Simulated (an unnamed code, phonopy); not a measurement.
# RbBr (Pm-3m): phonons against volume, part 4 of 4

Wanted: mode Grüneisen parameters of RbBr and a free-energy fit over volumes. The starting cell is a computed one from a database.

unnamed code; DFT LDA, scalar-relativistic, plane waves, PAW.

So far. Step 13 (A cell at another volume, V/V0 0.97): The run ends at a pressure of 0.74 GPa. Step 14 (Phonons, V/V0 0.97): No mode is imaginary beyond numerical noise at the solved wavevectors. The highest zone-centre mode (no LO–TO term) moved by +8.7 % for a volume change of -3.0 %.

## 15. Single point at a scaled cell, V/V0 1.05

Symmetry fixes every atom, so a single point at the scaled cell gives the energy and pressure of this member.

The cell differs from the one that the last finished run ended in (a 3.927 → 4.033 Å, b 3.927 → 4.033 Å, c 3.927 → 4.033 Å).

File input.yaml:

```yaml
crystal:
  lattice:
    - [4.0325614072, 0.0, 0.0]
    - [0.0, 4.0325614072, 0.0]
    - [0.0, 0.0, 4.0325614072]
  atoms:
    - { symbol: Rb, position: [0.0, 0.0, 0.0] }
    - { symbol: Br, position: [0.5, 0.5, 0.5] }
kpoints:
  mp_grid: { grid: [8, 8, 8] }
hamiltonian:
  xc: lda
scf:
  occupations: { method: fixed }
output:
  forces: true
  stress: true
  eigenvalues: true
  write_density: true
  write_potential: true
  elf: true
  volumetric_format: npy
```

Launch:

```console
$ dft run input.yaml --threads 2 --pin off --max-ram 5120MiB --backend cpu --events-out ev --progress --plain --runs-dir out
```

Numbers of over 12 decimals in the logs are rounded to 6 here.

What it wrote:

```text
[...]
Crystal: 2 atoms, lattice volume = 65.576 Å³
Basis set: ecut = 420 eV, 1309 PW (Γ)
Bands: 12, of which v1, the nominal top of the filled ones, is band 8 counted from 1 (7 counted from 0)
Symmetry: 48 space group operations
[...]
k-points: 35 of 512
[...]
P = ⅓ Tr σ = -0.9788 GPa (-9.788 kbar)
--- Band table (eV; the first three rows and the last of 35) ---
  k-point 0: bands = [... 4 lower, -5.8680, 2.8771, 2.8771, 2.8771, 6.9525, 8.2620, 8.2620, 13.0453]
  k-point 1: bands = [... 4 lower, -5.8585, 2.5062, 2.8609, 2.8609, 7.3930, 8.3868, 8.6608, 12.9459]
  k-point 2: bands = [... 4 lower, -5.8353, 1.8067, 2.8204, 2.8204, 8.3554, 8.7500, 9.6521, 12.8152]
  k-point 34: bands = [... 4 lower, -6.1561, 1.4723, 1.4723, 1.4723, 11.2357, 11.2357, 11.2357, 12.5608]
[key lines of the parts left out:]
SCF converged after 6 iterations
Free energy (F): -5868.117370 eV
Fermi energy:    3.034690 eV
```

Run time: 1.1 s. Hardware: 2 threads of Arm Neoverse V2, shared host; peak memory 0.29 GiB; 2.2 s of CPU time.

The run ends at a pressure of -0.98 GPa.

## 16. Phonons, V/V0 1.05

Phonons at this volume give one point of F(V, T); meshes stay fixed along the series.

input.yaml, the sections that differ from step 15:

```yaml
output:
  eigenvalues: true
phonons:
  method: dfpt
  dielectric: true
  rigid_motions: translations
  qmesh: [4, 4, 4]
  temperatures: { t_max: 1000, t_step: 50 }
  qpath:
    path:
      - [[0.0, 0.0, 0.0], [0.0, 0.5, 0.0], [0.5, 0.5, 0.0], [0.0, 0.0, 0.0], [0.5, 0.5, 0.5], [0.0, 0.5, 0.0]]
      - [[0.5, 0.5, 0.5], [0.5, 0.5, 0.0]]
    npoints: 10
# crystal, kpoints, hamiltonian, scf: as in step 15
```

What it wrote:

```text
[...]
Crystal: 2 atoms, lattice volume = 65.576 Å³
Basis set: ecut = 420 eV, 1309 PW (Γ), exchange–correlation on 54×54×54 points (8 copies of the dense FFT grid, shifted against one another)
Bands: 12, of which v1, the nominal top of the filled ones, is band 8 counted from 1 (7 counted from 0)
Symmetry: 48 space group operations
k-points: 75 of 512 (irreducible under 8 space group operations, time reversal used)
[...]
optical modes at Γ + LO–TO along q̂ = [0.0000, 1.0000, 0.0000]:
      ω (cm⁻¹)  modes    IR ((D/Å)²/amu)
         76.45      2             1.6989
        121.68      1             0.8495
  optical modes at Γ + LO–TO along q̂ = [0.0000, 0.0000, 1.0000]:
      ω (cm⁻¹)  modes    IR ((D/Å)²/amu)
         76.45      2             1.6989
        121.68      1             0.8495
--- Phonons (arbitrary-q DFPT): 10 irreducible q on the 4×4×4 mesh ---
[...]
interpolated dispersion: 63 rows × 6 modes
[...]
[key lines of the parts left out:]
SCF converged after 7 iterations
Free energy (F): -5868.117363 eV
Fermi energy:    3.034688 eV
```

Run time: 3.1 min. Hardware: 2 threads; peak memory 0.82 GiB.

No mode is imaginary beyond numerical noise at the solved wavevectors. The highest zone-centre mode (no LO–TO term) moved by -13.7 % for a volume change of +5.0 %.

## 17. How the modes move with volume

This step: DFT LDA, scalar-relativistic, plane waves, PAW (phonopy 4.10.0).

Numbers from this step:

```
share of modes with a negative Grüneisen parameter : 0
```

Mean Grüneisen, by row:

```tsv
T (K)	heat-capacity-weighted mean	root mean square
50	2.071	2.202
100	2.074	2.197
200	2.074	2.195
300	2.074	2.195
500	2.074	2.195
800	2.074	2.195
```

Table of mean mode Grueneisen parameter by wavenumber:

```tsv
wavenumber (cm⁻¹)	mean mode Grueneisen parameter
2.2	-
6.5	-
15.1	3.19
19.4	0.312
28.1	2.26
32.4	2.04
36.7	2.34
45.4	2.01
49.7	2.33
54.0	2.14
62.7	1.86
67.0	1.74
75.6	2.02
80.0	2.25
84.3	2.22
92.9	2.41
97.2	2.28
101.6	2.3
110.2	1.47
114.5	1.38
123.2	1.37
127.5	1.38
```

Volume series, by row:

```tsv
V/V0	V (Å³/atom)	pressure (GPa)	E - E0 (meV/atom)	gap (eV)	zero-point energy (meV/atom)	lowest on the path (cm⁻¹)	highest at Gamma without the LO-TO term (cm⁻¹)
0.97	30.29	0.74	2.082	4.243	15.11	0	96.29
0.985	30.76	0.351	0.501	4.176	14.64	0	92.4
1	31.23	-0.004	0	4.112	14.2	0	88.6
1.015	31.69	-0.328	0.491	4.051	13.76	0	84.88
1.03	32.16	-0.624	1.891	3.992	13.33	0	81.22
1.05	32.79	-0.979	5.03	3.918	12.78	0	76.45
```

Table of optical frequency at Gamma without the LO-TO term, mode 4 by V/V0:

```tsv
V/V0	optical frequency at Gamma without the LO-TO term, mode 4 (cm⁻¹)
0.9700	96.3
0.9850	92.4
1.0000	88.6
1.0150	84.9
1.0300	81.2
1.0500	76.5
```

Grüneisen at points, by row:

```tsv
point	branch	frequency (cm⁻¹)	mode Grüneisen parameter
Γ	4	88.6	2.83
Γ	6	130.2	1.39
X	1	57.6	3.05
X	3	64.8	2.97
X	5	103.8	1.24
X	6	104.6	1.55
M	1	53.6	3.28
M	2	58.8	3.35
M	3	64.8	0.16
M	5	104.9	2.59
R	1	79.7	1.9
R	4	92	2.04
```

## 18. Free-energy fit

Table of energy (each curve on its own zero) by volume; values in meV/atom:

```tsv
volume (Å³/atom)	static	F at 0 K	F at 300 K	F at 600 K
30.290	2.08	3.22	8.32	14.4
30.758	0.5	1.18	4.34	8.11
31.227	0	0.23	1.41	2.8
31.695	0.49	0.28	-0.55	-1.57
32.163	1.89	1.25	-1.64	-5.11
32.788	5.03	3.84	-1.88	-8.68
```

Phonopy-qha, vinet fit of F(V) at each temperature; no electronic free energy. Qha vinet, by row:

```tsv
T (K)	fitted volume (Å³/atom)	alpha_V (1e-6/K)	B_T (GPa)	C_P (J/mol-atom/K)	Grueneisen
75	31.57	107.6	21.33	21.36	2.084
100	31.66	120	20.91	23.28	2.118
125	31.76	127.8	20.48	24.32	2.138
150	31.86	133.8	20.04	25	2.155
175	31.97	139.2	19.58	25.51	2.171
200	32.09	144.2	19.11	25.94	2.188
225	32.2	149.3	18.64	26.34	2.205
250	32.33	154.6	18.15	26.72	2.223
275	32.45	160.2	17.65	27.11	2.243
```

The volume expansion coefficient, phonopy-qha, Vinet by temperature:

```tsv
temperature (K)	volume expansion coefficient, phonopy-qha, Vinet (1e-6/K)
75.0	108
100.0	120
125.0	128
150.0	134
175.0	139
200.0	144
225.0	149
250.0	155
275.0	160
```

## 19. Summary of results

```yaml
mean_mode_grueneisen_parameter_at_300_k: 2.07
```

**Reading.** The table stops at 275 K because beyond it the fitted volume comes within 1 % of the largest computed cell, where the fit loses its support. The heat-capacity-weighted Grüneisen parameter goes from 2.07 at 50 K to 2.07 at 800 K. Weighting γ by the density of states and each mode's heat capacity at 300 K, modes below 40 cm⁻¹ give about 4 % of the sum of γC that drives the expansion, those up to 90 cm⁻¹ 65 % and the rest 31 %. Among the labelled points γ is largest for branch 2 at M (58.8 cm⁻¹, 3.4) and smallest for branch 3 at M (64.8 cm⁻¹, 0.16). The PAW files were made for PBE and are used here under another functional, for which the program regenerates the frozen cores.

[Logs are printed without paths, hosts, clocks, repeated set-up lines and the standing remarks that a program may print on its own settings, such as how far it seeks lower states.]

[Hosts, paths, dates, database ids (printed as entryN), source tags and the programs' standing remarks are cut or masked in the printed files.]

[A step with changed settings may run another functional than the one named; its input shows which.]


